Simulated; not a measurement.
# Si_i (8-fold void) in SiO2 (P3_221), charge +1, part 2 of 2

How does the lattice of SiO2 (P3_221) respond to Si_i (8-fold void) at charge +1, and which states lie at the filling edge? The model is a cell of 72 host atoms with 1 Si put in.

Plane-wave PAW DFT, PBEsol; relaxation and single points of a defect supercell at fixed charge in a uniform background.

So far: Starting point; Relaxation, PBEsol.

## Step 2: Relaxation, PBEsol (continued)

Level of this step: plane-wave PAW DFT, PBEsol; relaxation of all atoms of a defect supercell at fixed charge in a uniform background; PAW set soft_1.

The steps of the relaxation:

```tsv
step	energy less that of the first step (eV)	largest force component (eV/Å)
1	0.0000	4.5995
2	-2.1890	2.7742
3	-3.9509	0.4903
4	-3.9217	0.9703
5	-4.1214	0.3336
6	-4.1623	0.2807
7	-4.1397	0.4540
8	-4.1812	0.1166
9	-4.1946	0.0710
10	-4.1971	0.1620
11	-4.2004	0.0470
12	-4.2016	0.0262
13	-4.2022	0.0261
14	-4.2022	0.0306
15	-4.2024	0.0037
```

Relaxation steps 4, 7, 14 were tried and not accepted.

The atoms that moved most (Å, from the sites as typed, ahead of the random displacement, the mean shift of all atoms taken out):

```tsv
atom	dx	dy	dz	length
O59	-0.158	-0.309	-0.121	0.368
O7	0.346	-0.017	0.120	0.367
O15	0.199	0.210	0.202	0.353
O45	-0.281	-0.067	-0.198	0.350
O4	0.098	-0.243	0.141	0.298
O53	0.163	-0.204	-0.139	0.296
O23	0.213	-0.137	-0.144	0.291
O61	0.016	-0.253	0.143	0.291
```

The largest force component ends at 0.0037 eV/Å, within the tolerance of 0.02 eV/Å. The energy fell by 4.20 eV, counted from the randomly displaced start.

Neighbours of Si73 at the end:

```tsv
atom	distance (Å)
O4	1.945
O53	1.948
Si11	2.633
Si39	2.645
O7	2.664
O59	2.671
O15	2.702
O45	2.706
```

## Step 3: Single point

The relaxed structure is kept and the sampling changed to a 2×2×2 shifted mesh. This run also reports how far each state near the gap is spread, and the spin density at the nuclei.

The sampling is now a 2×2×2 shifted mesh.

Input file qp1_M1.point/input.yaml:

```yaml
crystal:
  checkpoint: "../qp1_M1.relax.run"
  host: checkpoint
total_charge: 1
basis:
  ecutwfc: 420
  xc_grid: 2
hamiltonian:
  xc: pbesol
  pseudopotentials: { kind: paw, paw: { folder: soft_1 }, xc_functional: pbe }
kpoints:
  mp_grid: { grid: [2, 2, 2], shift: [0.5, 0.5, 0.5] }
magnetization:
  spin_polarized: true
  initial_magnetization: 1
  spin_locking: { lock_magnetization: hard }
scf:
  occupations: { method: fermi_dirac, width: 0.01 }
  max_iter: 60
output:
  forces: true
  eigenvalues: true
  charged_corrections:
    epsilon: [2.49, 2.49, 2.52]
    static_epsilon: [4.63, 4.63, 4.85]
    defect_position: [1.0, 0.173757, 0.416667]
  eigenstates: { localisation: true }
  populations: true
  efg: {}
  band_densities: [{ bands: [v1, v1] }, { bands: [c1, c1] }]
  write_density: true
  write_potential: true
  volumetric_format: npy
  elf: true
checkpoint:
  read: "../qp1_M1.relax.run"
  write: "../qp1_M1.point.run"
  compress: false
  write_wavefunctions: false
  write_every: 100000
```

Run with:

```
dft run input.yaml --threads 4 --pin off --max-ram 7536MiB --backend cpu --events-out ev --progress --plain --runs-dir out
```

Numbers of over 12 decimals in the logs are rounded to 6 here.

The program printed:

```text
[...]
crystal.checkpoint: the structure is that of <dir>, a `relax` run, at its step 15: its result, under pbesol at a charge of 1 e; 73 atoms read, 0 with a starting moment; crystal.structure_sha256 for this input is
[...]
Crystal: 73 atoms, lattice volume = 923.038 Å³
Basis set: ecut = 420 eV, 18049 PW (Γ), exchange–correlation on 144×144×150 points (8 copies of the dense FFT grid, shifted against one another)
Bands: 267, of which v1, the nominal top of the filled ones, is band 194 counted from 1 (193 counted from 0)
Symmetry: 1 space group operations
[...]
k-points: 4 of 8 (time reversal used)
[...]
Stability of the state it starts from, as read at its close in the collinear treatment: not read negative (Ritz values of 1 − χ₀K, real part plus size of imaginary part, from 1.0 to 1.5, by its mixing steps under no symmetry); [...]
Starting moments: Σ|m| = 1 μB on 73 of 73 sites; this step starts from the density that it was given
[...]
iter 1 solved again at ethr=4.27e-7 eV; its pass at ethr=3.10e-3 eV (dr2=1.65e-3 eV) is discarded
[...]
SCF iter   6: F=-42540.896253 eV  HF=-42540.896253 eV  |F-HF|=2.27e-9  |Δ(HF+E_count)|=  7.93e-10  Δρ=3.57e-7 (↑3.57e-7 ↓3.30e-7)  dr2=3.79e-9  dr2_m=2.01e-10  M=1.000 μB ∫|m|=1.091 μB  ethr=9.44e-12  ⟨swp⟩=9.0  Hψ=12206  notcnv=0
SCF 1 converged in 6 iterations: F = -42540.896253 eV  dr2 = 3.79e-9
[...]
SCF converged after 6 iterations
[...]
Magnetization: 1.0000 μB (194.0000 up, 193.0000 down)
Absolute magnetization: 1.0952 μB (∫|ρ↑−ρ↓|, with the PAW one-centre terms)
[...]
Per-site moments (μB) at R_I (Å): [(0.000392365, 0.660193), (3.1614640794311435e-6, 0.666485), (0.00125838, 0.664764), [... 70 left out ...]
Free energy (F): -42540.896253 eV
[...]
Internal energy: -42540.896253 eV  (E = F + TS)
E sigma→0 (E₀):  -42540.896253 eV
Fermi energy:    6.310138 (↑ 7.030665, ↓ 5.239198) eV
[...]
--- Forces (eV/Å), atoms counted from 1 ---
  atom   1  Si    -0.00460932    -0.00887305    -0.00022966
  atom   2  Si    -0.00089405    -0.00315105    -0.00022087
  [... 1 atom left out ...]
  atom   4  O      0.00315627     0.00598586     0.01469634
  [... 2 atoms left out ...]
  atom   7  O     -0.00277883     0.00156797     0.00687790
  [... 3 atoms left out ...]
  atom  11  Si    -0.00209963    -0.00584104     0.00165223
  [... 3 atoms left out ...]
  atom  15  O      0.00354080    -0.00213219    -0.00418697
  [... 23 atoms left out ...]
  atom  39  Si    -0.00963095     0.00794601    -0.00599365
  [... 5 atoms left out ...]
  atom  45  O      0.01171888     0.00284275    -0.00757496
  [... 7 atoms left out ...]
  atom  53  O      0.00562796    -0.00091291    -0.00155211
  [... 5 atoms left out ...]
  atom  59  O      0.00969838    -0.00629906     0.00588552
  [... 13 atoms left out ...]
  atom  73  Si    -0.01152666     0.00477128    -0.00503911
  max |Σ_I F_I| component: 2.09e-5 eV/Å
--- PAW observables at the nuclei: V_zz in 10²¹ V/m², potentials from the cell's mean, atoms counted from 1 ---
  atom   1  Si V_zz =    +4.146709   η = 0.3596   by run symmetry: allowed
            electrostatic potential = -1354.264533 V   contact ρ = 12818.221560 e/Å³   contact ρ_s (e/Å³): all electrons +0.010625, valence +0.011754
  [... 4 lines on atoms farther from the defect left out ...]
  atom   4  O  V_zz =    -8.390227   η = 0.7228   by run symmetry: allowed
[...]
atom   7  O  V_zz =    +9.941945   η = 0.0489   by run symmetry: allowed
[...]
atom  11  Si V_zz =    +1.400344   η = 0.6008   by run symmetry: allowed
[...]
atom  15  O  V_zz =    +9.365718   η = 0.2400   by run symmetry: allowed
[...]
atom  39  Si V_zz =    +1.436198   η = 0.5231   by run symmetry: allowed
[...]
atom  45  O  V_zz =    +9.389483   η = 0.2393   by run symmetry: allowed
[...]
atom  53  O  V_zz =    -8.395233   η = 0.7214   by run symmetry: allowed
[...]
atom  59  O  V_zz =    +9.941678   η = 0.0480   by run symmetry: allowed
[...]
atom  73  Si V_zz =   -11.978154   η = 0.1715   by run symmetry: allowed
[...]
F Makov-Payne    = n/a  (the rows are of the electrons' constant alone; dft place-levels tells what screens the charge)
[...]
--- Band table (eV; the first three rows and the last of 8) ---
[...]
[... further k-points left out ...]
--- Löwdin populations: 73 sites ---
  site symbol       q [e]    m [muB]
     0     Si      2.3095     0.0018
     1     Si      2.2894     0.0000
  [... 1 atom left out ...]
     3      O      6.6663     0.0030
  [... 2 atoms left out ...]
     6      O      6.7341     0.0307
  [... 3 atoms left out ...]
    10     Si      2.3855     0.0351
  [... 3 atoms left out ...]
    14      O      6.7101     0.0559
  [... 23 atoms left out ...]
    38     Si      2.3817     0.0329
  [... 5 atoms left out ...]
    44      O      6.7104     0.0551
  [... 7 atoms left out ...]
    52      O      6.6666     0.0030
  [... 5 atoms left out ...]
    58      O      6.7341     0.0308
  [... 13 atoms left out ...]
    72     Si      3.4171     0.6009
  spilling = 0.013811 (of n_electrons = 387.000000)
--- Band densities, each state counted as filled ---
  window                                       electrons  max residual (eV)  cut levels
  bands: [v1, v1]                    1.000000 + 1.000000             2.1e-4           0
  bands: [c1, c1]                    1.000000 + 1.000000             3.2e-4           0
```

The job ended after 3.4 min (4 threads of Arm Neoverse V1, shared host; peak memory 4.6 GiB; 13 min of CPU time).

Under PBEsol at a 2×2×2 shifted mesh the largest force component on this structure is 0.01 eV/Å.

States next to the filling edge at the first k-point, on the run's own zero (eigenstates.tsv). The participation number counts the atoms that a state is spread over, of 73; bands count from 0.

```tsv
spin	band	energy (eV)	occupation	participation	largest share on	share
down	187	2.386	1.00	30.4	O31	0.07
down	188	2.419	1.00	31.9	O36	0.06
down	189	2.477	1.00	26.8	O24	0.08
down	190	2.525	1.00	30.2	O71	0.07
down	191	2.566	1.00	31.0	O69	0.05
down	192	3.726	1.00	4.8	Si73	0.41
down	193	6.749	0.00	4.9	Si73	0.42
down	194	8.485	0.00	6.8	Si73	0.35
down	195	8.616	0.00	6.5	Si73	0.36
down	196	9.197	0.00	64.0	Si73	0.05
down	197	9.847	0.00	56.0	O63	0.03
up	188	2.413	1.00	31.9	O36	0.06
up	189	2.474	1.00	26.2	O24	0.08
up	190	2.521	1.00	30.3	O71	0.07
up	191	2.562	1.00	30.6	O71	0.05
up	192	3.413	1.00	5.6	Si73	0.36
up	193	5.857	1.00	4.7	Si73	0.43
up	194	8.223	0.00	5.3	Si73	0.41
up	195	8.512	0.00	6.1	Si73	0.37
up	196	9.151	0.00	67.9	Si73	0.03
up	197	9.803	0.00	56.3	Si73	0.05
up	198	9.845	0.00	59.6	O15	0.03
```

Under PBEsol at the first k-point of a 2×2×2 shifted mesh, the highest filled state is spin up, spread over 5 of 73 atoms, and the lowest empty one, 0.89 eV above it, is spin down, spread over 5 of 73 atoms.

Valence electrons by atom (Löwdin), nearest atoms first, with the excess over far atoms of the same element, which can also hold differences between inequivalent host sites (the log counts sites from 0):

```tsv
atom	distance from the centre (Å)	electrons	excess
Si73	0.08	3.417	1.126
O4	1.99	6.666	-0.070
O53	2.00	6.667	-0.070
O59	2.62	6.734	-0.002
O7	2.62	6.734	-0.002
Si39	2.62	2.382	0.091
Si11	2.63	2.385	0.094
O45	2.69	6.710	-0.026
```

The largest moments in the atoms' spheres: Si73 0.15, O15 0.05, O45 0.05, O5 0.04, O43 0.04, O59 0.02 μB.

Contact couplings A = (2/3) μ0 ge μB gN μN ρs / (2S h), for each element's most abundant magnetic isotope:

```tsv
atom	isotope	distance from the centre (Å)	contact spin density (e/Å³)	A (MHz)
O59	17O	2.62	0.458	-41.2
O7	17O	2.62	0.457	-41.1
O15	17O	2.70	0.335	-30.1
O45	17O	2.69	0.332	-29.8
O5	17O	2.92	0.223	-20.0
O43	17O	2.91	0.217	-19.5
Si3	29Si	3.80	0.0858	-11.3
Si65	29Si	3.80	0.0826	-10.9
Si11	29Si	2.63	0.0676	-8.9
Si39	29Si	2.62	0.0514	-6.8
```

Spin density in the ab plane at fractional z = 0.417, through the centre, with atoms of O and Si within 0.45 Å of it.

Values in e/Å³, 13 rows by 16 columns, each cell a mean:
```
 0.00  0.00  0.00  0.00  0.00  0.00  0.00  0.00  0.00  0.00  0.00  0.00  0.03  0.01  0.00  0.00
 0.00  0.00  0.00  0.00  0.00  0.00  0.00  0.00  0.00  0.00  0.00  0.01  0.03  0.00  0.00  0.00
 0.00  0.00  0.00  0.00  0.00  0.00  0.00  0.00  0.00  0.00  0.00  0.01  0.00  0.00  0.00  0.00
 0.00  0.00  0.00  0.00  0.00  0.00  0.00  0.00  0.00  0.00  0.00  0.00  0.00  0.00  0.00  0.00
 0.00  0.00  0.00  0.00  0.00  0.00  0.00  0.00  0.00  0.00  0.00  0.00  0.00  0.00  0.00  0.00
 0.00  0.00  0.00  0.00  0.00  0.00  0.00  0.00  0.00  0.00  0.00  0.00  0.00  0.00  0.00  0.00
 0.00  0.00  0.00  0.00  0.00  0.02  0.02  0.00  0.00  0.00  0.00  0.00  0.00  0.00  0.00  0.00
 0.00  0.00  0.00  0.00  0.05  0.03  0.00  0.00  0.00  0.00  0.00  0.00  0.00  0.00  0.00  0.00
 0.00  0.03  0.03  0.01  0.01  0.00  0.00  0.00  0.00  0.00  0.00  0.00  0.00  0.00  0.00  0.00
 0.02  0.12  0.10  0.03  0.00  0.00  0.00  0.00  0.00  0.00  0.00  0.00  0.00  0.00  0.02  0.02
 0.02  0.09  0.04  0.02  0.01  0.00  0.00  0.00  0.00  0.00  0.00  0.01  0.01  0.02  0.10  0.06
-0.01  0.01  0.01  0.04  0.01  0.00  0.00  0.00  0.00  0.01  0.04  0.06  0.01  0.07  0.12  0.03
 0.00  0.00  0.00  0.00  0.00  0.00  0.00  0.00  0.00  0.00  0.00  0.00  0.01  0.03  0.02  0.00
```
Columns run along a (9.9 Å), rows up along b (9.9 Å). Atoms in or near the plane, at fractional coordinates: O at (0.32, 0.43), O at (0.24, 0.13), O at (0.31, 0.91), O at (0.20, 0.61), O at (0.80, 0.41), O at (0.68, 0.11), O at (0.76, 0.89), O at (0.69, 0.60), Si at (0.00, 0.18).

ELF in the ab plane at fractional z = 0.417, through the centre, with atoms of O and Si within 0.45 Å of it. It is the smooth field of the valence electrons, not physical close to the nuclei.

Values, 13 rows by 16 columns, each cell a mean:
```
0.01 0.04 0.12 0.38 0.71 0.72 0.78 0.18 0.03 0.15 0.24 0.56 0.73 0.73 0.27 0.02
0.02 0.05 0.15 0.65 0.69 0.72 0.43 0.03 0.02 0.05 0.46 0.74 0.62 0.68 0.15 0.02
0.02 0.02 0.13 0.46 0.53 0.33 0.07 0.02 0.01 0.07 0.47 0.66 0.53 0.21 0.06 0.02
0.00 0.02 0.17 0.46 0.55 0.27 0.04 0.01 0.01 0.04 0.19 0.43 0.53 0.24 0.04 0.01
0.01 0.27 0.71 0.67 0.74 0.29 0.03 0.01 0.01 0.26 0.69 0.67 0.74 0.29 0.03 0.01
0.06 0.64 0.80 0.71 0.49 0.28 0.39 0.20 0.05 0.65 0.78 0.68 0.52 0.21 0.22 0.07
0.05 0.39 0.52 0.39 0.57 0.74 0.81 0.34 0.05 0.43 0.57 0.42 0.54 0.75 0.74 0.22
0.01 0.05 0.11 0.50 0.72 0.65 0.66 0.11 0.01 0.05 0.14 0.59 0.68 0.70 0.65 0.09
0.09 0.20 0.20 0.35 0.63 0.52 0.15 0.02 0.02 0.04 0.17 0.61 0.73 0.58 0.16 0.04
0.31 0.71 0.60 0.26 0.40 0.39 0.10 0.02 0.01 0.02 0.11 0.30 0.35 0.17 0.12 0.23
0.77 0.85 0.42 0.62 0.74 0.69 0.16 0.01 0.01 0.18 0.57 0.74 0.66 0.23 0.58 0.63
0.85 0.38 0.58 0.69 0.69 0.45 0.08 0.02 0.09 0.67 0.71 0.63 0.49 0.43 0.89 0.90
0.25 0.13 0.57 0.62 0.40 0.44 0.51 0.15 0.13 0.69 0.75 0.53 0.29 0.30 0.34 0.46
```
Columns run along a (9.9 Å), rows up along b (9.9 Å). Atoms in or near the plane, at fractional coordinates: O at (0.32, 0.43), O at (0.24, 0.13), O at (0.31, 0.91), O at (0.20, 0.61), O at (0.80, 0.41), O at (0.68, 0.11), O at (0.76, 0.89), O at (0.69, 0.60), Si at (0.00, 0.18).

Valence density in the ab plane at fractional z = 0.417, through the centre, with atoms of O and Si within 0.45 Å of it. It is the smooth field of the valence electrons, not physical close to the nuclei.

Ten steps, logarithmic in the rise over the least value, from '0' (0.0 e/Å³) to '9' (7.2 e/Å³), each cell a mean:
```
0001223578752001122346653200
0001125799742000112478864100
0001136898631000113699963100
0001135775310000124688642100
0000124443210000013555421100
0000123332110000012333321000
0000134442100000012344321000
0001467642100000014676421000
0013699742100000136997421000
0025898632110000258996321000
0135776433322101368864322110
0124444346653101345543444310
0012233579863100123335787420
0011224799852000112357997410
0111235788531000012368985210
1122234554310000011356653101
2233223333210000001344431111
3333323343210000001233321122
2344334564210000012454322233
2343357875210000125776422332
3332479974200000258986323443
3222589853100001479975323443
2112466532211002467753233332
0012333344432001344433333211
```
Columns run along a (9.9 Å), rows up along b (9.9 Å). Atoms in or near the plane, at fractional coordinates: O at (0.32, 0.43), O at (0.24, 0.13), O at (0.31, 0.91), O at (0.20, 0.61), O at (0.80, 0.41), O at (0.68, 0.11), O at (0.76, 0.89), O at (0.69, 0.60), Si at (0.00, 0.18).

## Step 4: Outcome

| Item | Value |
| --- | --- |
| charge | +1 |
| total moment | 1.00 μB, locked in the input |
| energy gained in the first finished relaxation of this state as set up | 4.20 eV, from the start as set up |
| largest displacement from the places given at the start | 0.37 Å |
| neighbours of Si73 | O 1.95, O 1.95, Si 2.63, Si 2.65, O 2.66, O 2.67, O 2.70, O 2.71 Å |
| highest filled state at the first k-point | spin up, spread over 5 of 73 atoms |
| lowest empty state at the first k-point | 0.89 eV above it, spin down, spread over 5 of 73 atoms |
| largest contact hyperfine coupling | -41 MHz (17O, O59) |

What this shows: At charge +1 the cell relaxes by 4.20 eV from its start (a figure that depends in part on that start) in its first finished relaxation; after the last one (PBEsol) atoms stand up to 0.37 Å from the places given at the start; at the first k-point the highest filled state is spread over 5 of 73 atoms and the lowest empty one lies 0.89 eV above it. The energy fell by 4.202 eV from the randomly displaced start; against the sites as typed, O59 ends farthest off, by 0.37 Å, once the mean shift is taken out. What this leaves open: PBEsol makes the gap too small and tends to spread out bound carriers.

[Logs are printed without paths, hosts, clocks, repeated set-up lines and the standing remarks that a program may print on its own settings, such as how far it seeks lower states.]

[Hosts, paths, dates, database ids (printed as entryN), source tags and the programs' standing remarks are cut or masked in the printed files.]

[A defect's name tells the site on which it was built; relaxed atoms can leave that site.]

[For some hosts the program warned that the k-mesh of the response run may be too coarse for force constants and the static dielectric constant; such warnings are not shown here.]
